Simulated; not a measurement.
## Charge state +1 of Br_N in GaN (F-43m)

How does the lattice of GaN (F-43m) respond to Br_N at charge +1, and which states lie at the filling edge? The model is a cell of 54 host atoms with 1 N taken out and 1 Br put in.

Method: plane-wave PAW DFT, r2SCAN; relaxation and single points of a defect supercell at fixed charge in a uniform background.

**1. The starting structure**

The cell holds 54 atoms: 27 Ga, 26 N and 1 Br. Its edges and angles: a = 9.542 Å, b = 9.542 Å, c = 9.542 Å, α = 60.0°, β = 60.0°, γ = 60.0°. It derives from GaN (space group F-43m). Nearest the centre at fractional (0.417, 0.417, 0.417): Br28 at 0.00 Å, Ga29 at 1.95 Å, Ga45 at 1.95 Å, Ga33 at 1.95 Å, Ga27 at 1.95 Å, N46 at 3.18 Å, N34 at 3.18 Å, N16 at 3.18 Å. The cell carries charge +1.

Coordinates:

```xyz
54
Lattice="0.0000 6.7473 6.7473 6.7473 0.0000 6.7473 6.7473 6.7473 0.0000" Properties=species:S:1:pos:R:3 pbc="T T T"
Ga    0.0000    0.0000    0.0000
N     1.1245    1.1245    1.1245
Ga    2.2491    2.2491    0.0000
N     3.3736    3.3736    1.1245
Ga    4.4982    4.4982    0.0000
N     5.6227    5.6227    1.1245
Ga    2.2491    0.0000    2.2491
N     3.3736    1.1245    3.3736
Ga    4.4982    2.2491    2.2491
N     5.6227    3.3736    3.3736
Ga    6.7473    4.4982    2.2491
N     7.8718    5.6227    3.3736
Ga    4.4982    0.0000    4.4982
N     5.6227    1.1245    5.6227
Ga    6.7473    2.2491    4.4982
N     7.8718    3.3736    5.6227
Ga    8.9964    4.4982    4.4982
N    10.1209    5.6227    5.6227
Ga    0.0000    2.2491    2.2491
N     1.1245    3.3736    3.3736
Ga    2.2491    4.4982    2.2491
N     3.3736    5.6227    3.3736
Ga    4.4982    6.7473    2.2491
N     5.6227    7.8718    3.3736
Ga    2.2491    2.2491    4.4982
N     3.3736    3.3736    5.6227
Ga    4.4982    4.4982    4.4982
Br    5.6227    5.6227    5.6227
Ga    6.7473    6.7473    4.4982
N     7.8718    7.8718    5.6227
Ga    4.4982    2.2491    6.7473
N     5.6227    3.3736    7.8718
Ga    6.7473    4.4982    6.7473
N     7.8718    5.6227    7.8718
Ga    8.9964    6.7473    6.7473
N    10.1209    7.8718    7.8718
Ga    0.0000    4.4982    4.4982
N     1.1245    5.6227    5.6227
Ga    2.2491    6.7473    4.4982
N     3.3736    7.8718    5.6227
Ga    4.4982    8.9964    4.4982
N     5.6227   10.1209    5.6227
Ga    2.2491    4.4982    6.7473
N     3.3736    5.6227    7.8718
Ga    4.4982    6.7473    6.7473
N     5.6227    7.8718    7.8718
Ga    6.7473    8.9964    6.7473
N     7.8718   10.1209    7.8718
Ga    4.4982    4.4982    8.9964
N     5.6227    5.6227   10.1209
Ga    6.7473    6.7473    8.9964
N     7.8718    7.8718   10.1209
Ga    8.9964    8.9964    8.9964
N    10.1209   10.1209   10.1209
```

Screening for the image-charge correction: ε∞ = 6.00, ε0 = 10.56, computed on the host (DFPT, PBEsol, on the r2SCAN cell), and a cell off the functional's own equilibrium shifts the ionic part.

The cell's shortest repeat is 9.5 Å.

Spin is on, and the cell's moment is fixed at 1 μB.

**2. Relaxation, r2SCAN**

Random displacements of about 0.05 Å break the site symmetry at the start, so that the relaxation can reach a distorted minimum if there is one. Forces are taken on a 2×2×2 shifted mesh. The cell holds 1 electron fewer than the neutral one, with a uniform background that keeps it neutral on the whole. The electron count is odd, so at least one spin is unpaired; this run locks the moment at 1 μB.

qp1_M1.relax/input.yaml reads:

```yaml
crystal:
  lattice:
    - [0.0, 6.74729083, 6.74729083]
    - [6.74729083, 0.0, 6.74729083]
    - [6.74729083, 6.74729083, 0.0]
  atoms:
    - { symbol: Ga, position: [0.0, 0.0, 0.0] }
    - { symbol: "N", position: [0.08333333, 0.08333333, 0.08333333] }
    - { symbol: Ga, position: [0.0, 0.0, 0.33333333] }
    - { symbol: "N", position: [0.08333333, 0.08333333, 0.41666667] }
    - { symbol: Ga, position: [0.0, 0.0, 0.66666667] }
    - { symbol: "N", position: [0.08333333, 0.08333333, 0.75] }
    - { symbol: Ga, position: [0.0, 0.33333333, 0.0] }
    - { symbol: "N", position: [0.08333333, 0.41666667, 0.08333333] }
    - { symbol: Ga, position: [0.0, 0.33333333, 0.33333333] }
    - { symbol: "N", position: [0.08333333, 0.41666667, 0.41666667] }
    - { symbol: Ga, position: [0.0, 0.33333333, 0.66666667] }
    - { symbol: "N", position: [0.08333333, 0.41666667, 0.75] }
    - { symbol: Ga, position: [0.0, 0.66666667, 0.0] }
    - { symbol: "N", position: [0.08333333, 0.75, 0.08333333] }
    - { symbol: Ga, position: [0.0, 0.66666667, 0.33333333] }
    - { symbol: "N", position: [0.08333333, 0.75, 0.41666667] }
    - { symbol: Ga, position: [0.0, 0.66666667, 0.66666667] }
    - { symbol: "N", position: [0.08333333, 0.75, 0.75] }
    - { symbol: Ga, position: [0.33333333, 0.0, 0.0] }
    - { symbol: "N", position: [0.41666667, 0.08333333, 0.08333333] }
    - { symbol: Ga, position: [0.33333333, 0.0, 0.33333333] }
    - { symbol: "N", position: [0.41666667, 0.08333333, 0.41666667] }
    - { symbol: Ga, position: [0.33333333, 0.0, 0.66666667] }
    - { symbol: "N", position: [0.41666667, 0.08333333, 0.75] }
    - { symbol: Ga, position: [0.33333333, 0.33333333, 0.0] }
    - { symbol: "N", position: [0.41666667, 0.41666667, 0.08333333] }
    - { symbol: Ga, position: [0.33333333, 0.33333333, 0.33333333] }
    - { symbol: Br, position: [0.41666667, 0.41666667, 0.41666667] }
    - { symbol: Ga, position: [0.33333333, 0.33333333, 0.66666667] }
    - { symbol: "N", position: [0.41666667, 0.41666667, 0.75] }
    - { symbol: Ga, position: [0.33333333, 0.66666667, 0.0] }
    - { symbol: "N", position: [0.41666667, 0.75, 0.08333333] }
    - { symbol: Ga, position: [0.33333333, 0.66666667, 0.33333333] }
    - { symbol: "N", position: [0.41666667, 0.75, 0.41666667] }
    - { symbol: Ga, position: [0.33333333, 0.66666667, 0.66666667] }
    - { symbol: "N", position: [0.41666667, 0.75, 0.75] }
    - { symbol: Ga, position: [0.66666667, 0.0, 0.0] }
    - { symbol: "N", position: [0.75, 0.08333333, 0.08333333] }
    - { symbol: Ga, position: [0.66666667, 0.0, 0.33333333] }
    - { symbol: "N", position: [0.75, 0.08333333, 0.41666667] }
    - { symbol: Ga, position: [0.66666667, 0.0, 0.66666667] }
    - { symbol: "N", position: [0.75, 0.08333333, 0.75] }
    - { symbol: Ga, position: [0.66666667, 0.33333333, 0.0] }
    - { symbol: "N", position: [0.75, 0.41666667, 0.08333333] }
    - { symbol: Ga, position: [0.66666667, 0.33333333, 0.33333333] }
    - { symbol: "N", position: [0.75, 0.41666667, 0.41666667] }
    - { symbol: Ga, position: [0.66666667, 0.33333333, 0.66666667] }
    - { symbol: "N", position: [0.75, 0.41666667, 0.75] }
    - { symbol: Ga, position: [0.66666667, 0.66666667, 0.0] }
    - { symbol: "N", position: [0.75, 0.75, 0.08333333] }
    - { symbol: Ga, position: [0.66666667, 0.66666667, 0.33333333] }
    - { symbol: "N", position: [0.75, 0.75, 0.41666667] }
    - { symbol: Ga, position: [0.66666667, 0.66666667, 0.66666667] }
    - { symbol: "N", position: [0.75, 0.75, 0.75] }
  host:
    repeats: [3, 3, 3]
    atoms:
      - { symbol: Ga, position: [0.0, 0.0, 0.0] }
      - { symbol: "N", position: [0.25, 0.25, 0.25] }
total_charge: 1
basis:
  ecutwfc: 500
  xc_grid: 2
hamiltonian:
  xc: r2scan
  pseudopotentials: { kind: paw, paw: { folder: soft_1 } }
kpoints:
  mp_grid: { grid: [2, 2, 2], shift: [0.5, 0.5, 0.5] }
magnetization:
  spin_polarized: true
  initial_magnetization: 1
  spin_locking: { lock_magnetization: hard }
scf:
  occupations: { method: fixed }
  max_iter: 60
output:
  forces: true
  charged_corrections:
    epsilon: 6.0
    static_epsilon: 10.56
    defect_position: [0.416667, 0.416667, 0.416667]
relax:
  f_tol: 0.02
  max_steps: 80
  random_displacement: { amplitude: 0.05, seed: 2617 }
checkpoint:
  write: "../qp1_M1.relax.run"
  compress: false
  write_wavefunctions: true
  write_every: 100000
```

Started as:

```sh
> dft run input.yaml --threads 4 --pin off --max-ram 15073MiB --backend cpu --events-out ev --progress --plain --runs-dir out
```

Numbers of over 12 decimals in the logs are rounded to 6 here.

Output:

```text
[... repeated set-up lines and file paths are left out, and long positions are rounded to six places ...]
Warning: This run holds its total moment fixed (magnetization.spin_locking.lock_magnetization: hard) and mixes its density by anderson or broyden (scf.mixing.algorithm, typed or taken by auto). [...]
Engine: dft, aarch64-unknown-linux-gnu
Pseudopotentials: kind: paw
Pseudopotential: Ga, paw, valence charge 13, recommended cutoff 500 eV (meta_gga), soft_1/Ga.paw
Pseudopotential: N, paw, valence charge 5, recommended cutoff 500 eV (meta_gga), soft_1/N.paw
Pseudopotential: Br, paw, valence charge 7, recommended cutoff 500 eV (meta_gga), soft_1/Br.paw
Functional definition: r2SCAN
  parameter k0 = 0.174
  parameter k1 = 0.065
  parameter a1 = 4.9479
  exchange = r2scan_x(k0 = k0, k1 = k1, a1 = a1)
  correlation = r2scan_c
Crystal: 54 atoms, lattice volume = 614.353 Å³
Basis set: ecut = 500 eV, 15593 PW (Γ), exchange–correlation on 144×144×144 points (8 copies of the dense FFT grid, shifted against one another)
Bands: 298, of which v1, the nominal top of the filled ones, is band 244 counted from 1 (243 counted from 0)
Symmetry: 1 space group operations
k-points: 4 of 8 (time reversal used)
Non-local potential: Ga, projectors of the file, l = 0: 2, l = 1: 2, l = 2: 3, l = 3: 1
Non-local potential: N, projectors of the file, l = 0: 2, l = 1: 2, l = 2: 1
Non-local potential: Br, projectors of the file, l = 0: 2, l = 1: 2, l = 2: 2
PAW form: soft (Blöchl's): semilocal exchange-correlation on the pseudo side does not see the compensation charge
PAW frozen core: Ga, regenerated for the run's functional (the file was generated under x = pbe(κ = 0.804, μ = 0.219515), c = pbe(β = 0.066725))
PAW frozen core: N, regenerated for the run's functional (the file was generated under x = pbe(κ = 0.804, μ = 0.219515), c = pbe(β = 0.066725))
PAW frozen core: Br, regenerated for the run's functional (the file was generated under x = pbe(κ = 0.804, μ = 0.219515), c = pbe(β = 0.066725))
PAW one-centre angular grid: Ga, 590 points (default); XC on 160 Gauss nodes
PAW one-centre angular grid: N, 302 points (default); XC on 160 Gauss nodes
PAW one-centre angular grid: Br, 302 points (default); XC on 160 Gauss nodes
Initial density: superposition of atomic densities (chi_scale 0.1, normalization cell, long waves kept (reshape's long-wave potential 0.02 eV rms))
Starting moments: Σ|m| = 1 μB on 54 of 54 sites
Initial wavefunctions: pseudopotential atomic-orbital guess
Functional: x = r2scan, c = r2scan; τ floored in thin density (d = 2e-4 eV/Å³)
SCF iter   1: F=—  HF=-115183.416209 eV  |F-HF|=—  |Δ(HF+E_count)|=         —  Δρ=6.27e-2 (↑6.03e-2 ↓6.27e-2)  dr2=8.43e1  dr2_τ=1.97e0  dr2_m=2.60e-2  M=1.000 μB ∫|m|=1.038 μB  β_m=1.20  ethr=3.10e-3  ⟨swp⟩=4.2  Hψ=6356  notcnv=0  defer=404
preconditioner: auto → Resta (q_TF=auto, 2.625 Å⁻¹)  ε∞=4.3  [insulator: Δε(μ)=0.564 eV  Ē_g=18.121 eV  n_scr=168 (ndim 8)  ℏωp=33.1 eV  f_vac=0.000  ε∞_Penn≈4.3]
spin=Collinear: Resta preconditioning applied to the charge; magnetization (m = ρ↑ − ρ↓) channel mixes plain (no charge-response kernel on spin).
SCF iter   2: F=—  HF=-115168.620302 eV  |F-HF|=—  |Δ(HF+E_count)|=    1.48e1  Δρ=3.88e-2 (↑3.88e-2 ↓3.83e-2)  dr2=3.03e1  dr2_τ=1.13e-1  dr2_m=1.30e-3  M=1.000 μB ∫|m|=1.069 μB  β_m=1.20  ethr=3.10e-3  ⟨swp⟩=2.5  Hψ=4566  notcnv=0  defer=412  κ⁻¹=1.0e0(r=1)
SCF iter   3: F=—  HF=-115164.948337 eV  |F-HF|=—  |Δ(HF+E_count)|=    3.67e0  Δρ=1.73e-2 (↑1.73e-2 ↓1.72e-2)  dr2=3.96e0  dr2_τ=2.85e-2  dr2_m=6.59e-3  M=1.000 μB ∫|m|=1.070 μB  β_m=1.20  ethr=3.10e-3  ⟨swp⟩=3.0  Hψ=4956  notcnv=0  defer=412  κ⁻¹=7.1e-2(r=2)
SCF iter   4: F=—  HF=-115164.741428 eV  |F-HF|=—  |Δ(HF+E_count)|=   2.07e-1  Δρ=1.03e-2 (↑1.03e-2 ↓1.02e-2)  dr2=1.46e0  dr2_τ=1.26e-2  dr2_m=5.39e-4  M=1.000 μB ∫|m|=1.039 μB  β_m=1.20  ethr=8.12e-4  ⟨swp⟩=2.5  Hψ=2973  notcnv=0  defer=416  κ⁻¹=9.4e-3(r=3)
SCF iter   5: F=—  HF=-115164.597071 eV  |F-HF|=—  |Δ(HF+E_count)|=   1.44e-1  Δρ=2.38e-3 (↑2.25e-3 ↓2.38e-3)  dr2=8.93e-2  dr2_τ=5.89e-4  dr2_m=1.18e-3  M=1.000 μB ∫|m|=1.036 μB  β_m=1.20  ethr=3.00e-4  ⟨swp⟩=3.1  Hψ=2919  notcnv=0  defer=419  κ⁻¹=4.7e-4(r=4)
SCF iter   6: F=—  HF=-115164.635674 eV  |F-HF|=—  |Δ(HF+E_count)|=   3.86e-2  Δρ=1.75e-3 (↑1.75e-3 ↓1.67e-3)  dr2=3.82e-2  dr2_τ=1.90e-4  dr2_m=3.11e-4  M=1.000 μB ∫|m|=1.033 μB  β_m=1.20  ethr=1.83e-5  ⟨swp⟩=2.9  Hψ=3802  notcnv=0  defer=420  κ⁻¹=2.8e-4(r=5)
SCF iter   7: F=—  HF=-115164.658880 eV  |F-HF|=—  |Δ(HF+E_count)|=   2.32e-2  Δρ=6.99e-4 (↑6.88e-4 ↓6.99e-4)  dr2=5.16e-3  dr2_τ=4.12e-5  dr2_m=1.84e-4  M=1.000 μB ∫|m|=1.035 μB  β_m=1.20  ethr=7.85e-6  ⟨swp⟩=3.0  Hψ=3971  notcnv=0  defer=420  κ⁻¹=7.6e-5(r=6)
SCF iter   8: F=—  HF=-115164.660146 eV  |F-HF|=—  |Δ(HF+E_count)|=   1.27e-3  Δρ=2.74e-4 (↑2.74e-4 ↓2.69e-4)  dr2=1.35e-3  dr2_τ=6.75e-6  dr2_m=7.25e-6  M=1.000 μB ∫|m|=1.032 μB  β_m=1.20  ethr=1.06e-6  ⟨swp⟩=2.0  Hψ=3700  notcnv=0  defer=420  κ⁻¹=1.9e-5(r=7)
SCF iter   9: F=—  HF=-115164.660282 eV  |F-HF|=—  |Δ(HF+E_count)|=   1.36e-4  Δρ=1.18e-4 (↑9.18e-5 ↓1.18e-4)  dr2=1.68e-4  dr2_τ=2.28e-6  dr2_m=1.13e-5  M=1.000 μB ∫|m|=1.032 μB  β_m=1.20  ethr=2.78e-7  ⟨swp⟩=2.0  Hψ=3818  notcnv=0  defer=420  κ⁻¹=5.0e-6(r=8)
[...]
relax step   6: F+E_penalty+E_count = -115176.20952794 eV  Δ(F+E_penalty+E_count) = -6.183e-3 eV  max|allowed force component| = 1.176e-2 eV/Å  Δτ_max = 0.0064 Å  (8 SCF iters, dr2 threshold 1.14e-6 eV, accepted)
[...]
relax step   7: F+E_penalty+E_count = -115176.20952810 eV  Δ(F+E_penalty+E_count) = -1.630e-7 eV  max|allowed force component| = 1.208e-2 eV/Å  Δτ_max = 0.0000 Å  (3 SCF iters, accepted)
NSCF: frozen V_eff on 4 k-points
the band table was solved once a step of the walk had ended and its energy, with any forces and stress, was formed, with the checks that follow a solve (9410 applications of the Hamiltonian). They found nothing against the state; [...]
iter 1 solved again at ethr=6.97e-12 eV; its pass at ethr=3.10e-3 eV (dr2=3.39e-8 eV) is discarded
SCF iter   1: F=—  HF=-115176.209528 eV  |F-HF|=—  |Δ(HF+E_count)|=         —  Δρ=1.48e-6 (↑1.48e-6 ↓1.25e-6)  dr2=3.39e-8  dr2_τ=1.39e-10  dr2_m=1.63e-10  M=1.000 μB ∫|m|=1.060 μB  β_m=1.20  ethr=6.97e-12  ⟨swp⟩=1.0  Hψ=6624  notcnv=0
SCF iter   2: F=-115176.209528 eV  HF=-115176.209528 eV  |F-HF|=1.14e-9  |Δ(HF+E_count)|=   4.51e-9  Δρ=1.06e-6 (↑1.01e-6 ↓1.06e-6)  dr2=1.98e-8  dr2_τ=5.06e-11  dr2_m=7.81e-12  M=1.000 μB ∫|m|=1.060 μB  ethr=6.97e-12  ⟨swp⟩=2.0  Hψ=4364  notcnv=0
SCF 8 converged in 2 iterations: F = -115176.209528 eV  dr2 = 1.98e-8
NSCF: frozen V_eff on 4 k-points
the band table was solved once a step of the walk had ended and its energy, with any forces and stress, was formed, with the checks that follow a solve (7097 applications of the Hamiltonian). They found nothing against the state; [...]
SCF converged after 2 iterations
Stability not checked: this state was not tested for a lower state beside it, because the mixer in use, unlike msr1, does not test its closes by its own steps (another_mixer; see scf.mixing.algorithm and scf.lower_state_search)
Magnetization: 1.0000 μB (244.0000 up, 243.0000 down)
Absolute magnetization: 1.0541 μB (∫|ρ↑−ρ↓|, with the PAW one-centre terms)
Spin contamination: 0.0013 ħ² per cell (⟨S²⟩ above its minimum at these occupations)
Per-site moments (μB) at R_I (Å): [(0.00165288, 0.802466), (0.021841, 0.802999), (0.00325174, 0.798089), [... 51 left out ...]
Free energy (F): -115176.209528 eV
Harris-Foulkes:  -115176.209528 eV  (|F-HF|=1.14e-9)
Internal energy: -115176.209528 eV  (E = F + TS)
E sigma→0 (E₀):  -115176.209528 eV
Fermi energy:    12.824572 (↑ 13.148858, ↓ 9.634839) eV
--- Per-component energies (eV) ---
  E_band       = -288.983928
  E_kinetic    = 6509.524000
  E_local      = -38459.016022  (includes V_loc(G=0)·N_el)
  E_nonlocal   = -1417.114226
  E_hartree    = 24432.896603
  E_xc         = -3254.675394
  E_vxc        = -3818.544660  (∫ρ·V_xc dr)
  E_paw        = -60017.299888  (= ΣΔE_a)
  E_vpaw       = -12176.354470  (= ΣTr[D̂ρ^β])
  E_aug_tail   = 0.000551  (compensation charges beyond the density's cutoff)
  E_vtau       = 206.729364  (kinetic-family band-sum trace: ∫τ·v_τ [+ j·A + Jᵃ·Aᵃ] dr)
  E_ewald      = -42951.965510
  E_core_change = -18.559642  (= ΣΔE_core)
  E_smearing   = -0.000000  (= −TS)
  E_closure    = -0.000000  (closes the sum)
  E_deformation_potential = 18.358635  (in the stress; not in F)
  Σ components = -115176.209528   (vs F -115176.209528, Δ=0.00e0)
--- Forces (eV/Å), atoms counted from 1 ---
  atom   1  Ga     0.00395406    -0.00071332     0.00180447
  atom   2  N     -0.00378212    -0.00266170    -0.00257243
  [... 9 atoms left out ...]
  atom  12  N     -0.00741110     0.00070926     0.00885029
  [... 3 atoms left out ...]
  atom  16  N     -0.00710561     0.00569569    -0.00027532
  [... 10 atoms left out ...]
  atom  27  Ga    -0.00691349    -0.00637071    -0.00650920
  atom  28  Br     0.00188846     0.00685202     0.00370119
  atom  29  Ga    -0.00388041    -0.00497147     0.00549161
  atom  30  N     -0.00704650    -0.00895354    -0.00129191
  [... 2 atoms left out ...]
  atom  33  Ga    -0.00493477     0.00720938    -0.00272482
  atom  34  N     -0.00813302    -0.00080244    -0.00744752
  [... 10 atoms left out ...]
  atom  45  Ga     0.00603770    -0.00521352    -0.00691199
  atom  46  N     -0.00006782    -0.00528694    -0.00651425
  [... 8 atoms left out ...]
  max |Σ_I F_I| component: 4.31e-3 eV/Å
--- Charged-cell corrections in eV (Makov–Payne, q = +1.000 e, ε = 10.560) ---
  F (periodic)     = -115176.209528  (uncorrected; the corrections below are reported, never added to it)
  E_corr1          = +0.231646  (monopole, q²α_M/2εL)
  F Makov-Payne    = -115175.977882  (F + E_corr1; no measured alignment; for a localised charge, not one spread in a band: unchecked)
  no potential alignment in this run, which stands beside a crystal: run the host's input off dft write-host-input, and read the two finished runs by dft place-levels (neither reads a slab, a wire or a sheet, whose cell leaves a vacuum)
--- Band table (eV; the first three rows and the last of 8) ---
  k-point 0 ↑: bands = ["-8.0036", "-7.0259", "-6.6755", "-6.5566", [... 290 left out ...] "19.2105", "19.3975", "20.2151", "20.2275"]
  k-point 1 ↑: bands = ["-7.9896", "-6.9074", "-6.7703", "-6.6443", [... 290 left out ...] "18.8673", "19.2240", "19.5851", "19.7862"]
  [... further k-points left out ...]
--- Relaxed structure (7 steps of the walk, 7 accepted, 0 SCFs on fresh bases) ---
  F+E_penalty+E_count = -115176.20952810 eV   max|allowed force component| = 1.208e-2 eV/Å
  atoms:
    - { symbol: Ga, position: [0.000265, 0.000186, -0.001026] }
    - { symbol: N, position: [0.083534, 0.083489, 0.082260] }
    [... 9 atoms left out ...]
    - { symbol: N, position: [0.078806, 0.418782, 0.751421] }
    [... 3 atoms left out ...]
    - { symbol: N, position: [0.078825, 0.752630, 0.417553] }
    [... 10 atoms left out ...]
    - { symbol: Ga, position: [0.314458, 0.314407, 0.313183] }
    - { symbol: Br, position: [0.417221, 0.417267, 0.415934] }
    - { symbol: Ga, position: [0.314494, 0.314460, 0.724289] }
    - { symbol: N, position: [0.418772, 0.418697, 0.751521] }
    [... 2 atoms left out ...]
    - { symbol: Ga, position: [0.314475, 0.725619, 0.313173] }
    - { symbol: N, position: [0.418775, 0.752747, 0.417477] }
    [... 10 atoms left out ...]
    - { symbol: Ga, position: [0.725619, 0.314428, 0.313184] }
    - { symbol: N, position: [0.752800, 0.418699, 0.417461] }
    [... 8 atoms left out ...]
```

Elapsed: 17 min, on 4 threads of Arm Neoverse V1, shared host; peak memory 6.1 GiB; 63 min of CPU time.

The steps of the relaxation:

```tsv
step	energy less that of the first step (eV)	largest force component (eV/Å)
1	0.0000	9.6591
2	-7.6577	4.1077
3	-10.0832	2.3912
4	-11.5214	0.2109
5	-11.5428	0.1353
6	-11.5490	0.0118
7	-11.5490	0.0121
```

The atoms that moved most (Å, from the sites as typed, ahead of the random displacement, the mean shift of all atoms taken out):

```tsv
atom	dx	dy	dz	length
Ga27	-0.263	-0.263	-0.263	0.456
Ga33	0.262	-0.263	0.262	0.455
Ga45	-0.263	0.262	0.262	0.454
Ga29	0.262	0.262	-0.263	0.454
N32	-0.021	-0.024	0.024	0.040
N12	0.024	-0.021	-0.025	0.040
N44	-0.024	-0.021	0.024	0.040
N40	-0.024	0.024	-0.021	0.040
```

The largest force component ends at 0.0121 eV/Å, within the tolerance of 0.02 eV/Å. The energy fell by 11.55 eV, counted from the randomly displaced start.

Neighbours of Br28 at the end:

```tsv
atom	distance (Å)
Ga33	2.402
Ga29	2.402
Ga27	2.403
Ga45	2.403
N26	3.213
N10	3.213
N22	3.213
N16	3.215
N32	3.215
N44	3.215
N12	3.215
N24	3.215
N40	3.216
N34	3.216
N46	3.216
N30	3.216
```

(Continued in part 2 of 2.)

[Logs are printed without paths, hosts, clocks, repeated set-up lines and the standing remarks that a program may print on its own settings, such as how far it seeks lower states.]

[Hosts, paths, dates, database ids (printed as entryN), source tags and the programs' standing remarks are cut or masked in the printed files.]

[A defect's name tells the site on which it was built; relaxed atoms can leave that site.]

[For some hosts the program warned that the k-mesh of the response run may be too coarse for force constants and the static dielectric constant; such warnings are not shown here.]
